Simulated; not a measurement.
Consider CrFeCoNi, space group Pm.

It takes space group Pm (No. 6, monoclinic). Conventional cell: a = 4.370 Å, b = 4.013 Å, c = 5.040 Å, α = 90.00°, β = 90.37°, γ = 90.00°. Nearest to Cr lie 4 Fe at 2.47 to 2.56 Å and 4 Co at 2.48 to 2.49 Å and 4 Ni at 2.51 to 2.53 Å. Nearest to Cr lie 4 Ni at 2.48 Å and 4 Fe at 2.48 to 2.58 Å and 4 Co at 2.48 to 2.56 Å. Nearest to Fe lie 4 Cr at 2.47 to 2.58 Å and 2 Ni at 2.49 Å and 2 Fe at 2.50 Å and 4 Co at 2.51 to 2.53 Å. Nearest to Fe lie 2 Co at 2.47 Å and 4 Cr at 2.48 to 2.56 Å and 2 Fe at 2.50 Å and 4 Ni at 2.51 to 2.53 Å. Nearest to Co lie 2 Ni at 2.46 Å and 4 Fe at 2.47 to 2.53 Å and 4 Cr at 2.48 to 2.56 Å and 2 Co at 2.50 to 2.54 Å. Co has 4 Ni at 2.47 Å and 4 Cr at 2.49 to 2.51 Å and 2 Co at 2.50 to 2.54 Å and 2 Fe at 2.51 to 2.53 Å nearest. Farther neighbours are not listed.

```xyz
8
Lattice="4.3705 0.0000 0.0000 0.0000 4.0126 0.0000 -0.0325 0.0000 5.0401" Properties=species:S:1:pos:R:3 pbc="T T T"
Cr    1.3110    0.0000    1.8836
Cr    2.7233    2.0063    4.4158
Fe    0.5751    2.0063    3.1148
Fe    3.4478    0.0000    3.1414
Co    2.7739    2.0063    1.8606
Co    0.5675    2.0063    0.6051
Ni    3.5020    0.0000    0.6340
Ni    1.2691    0.0000    4.4149
```

Method: PBEsol; plane-wave spin-polarised DFT, collinear, default PAW files, self-consistent single point. Settings: cutoff 420 eV, 8×10×8 k-mesh, Fermi-Dirac occupations, smearing width 0.05 eV, initial order antiferro +--++-+-, supercell matrix ([1, 0, 0], [0, 1, 0], [0, 0, 1]), start orbitals atoms, PAW set soft 2, starting moments 2.5 -2.5 -2.8 2.8 2 -2 1 -1 μB. The run is spin-polarised. Functional: PBEsol. The cell is a computed entry of a database, at its computed volume; whether it is the phase that this substance takes at low temperature was not checked, so the results belong to this structure alone.

What does the calculation give for the site moment?

The site moments add up to -2.81 μB, near the cell's -2.45 μB; the space between the atoms is polarised against them. Of the site moment by atom, the largest in size is -1.79 μB, on Fe3.

Site moment by atom:

| atom | site moment (μB) |
| --- | --- |
| Cr1 | 1.40 |
| Cr2 | 1.44 |
| Fe3 | -1.79 |
| Fe4 | -1.79 |
| Co5 | -0.78 |
| Co6 | -0.93 |
| Ni7 | -0.17 |
| Ni8 | -0.19 |

Measured cost: 4.6 min on 4 threads of Intel Xeon Platinum 8259CL at 2.50GHz (Skylake/Cascade Lake), shared host (SCF, PBEsol, spin-polarised, CrFeCoNi, 8 atoms, k-mesh 8×10×8, cutoff 420 eV).

[Logs and program files are shortened in this print: banners, set-up blocks, solver, clock and traceback lines can be left out without a mark of their own.]

[Logs are printed without paths, hosts, clocks, repeated set-up lines and the standing remarks that a program may print on its own settings, such as how far it seeks lower states.]

[Hosts, paths, dates, database ids (printed as entryN), source tags and the programs' standing remarks are cut or masked in the printed files.]

[Where a cell is said to come from a database of computed structures, the database is the Materials Project.]
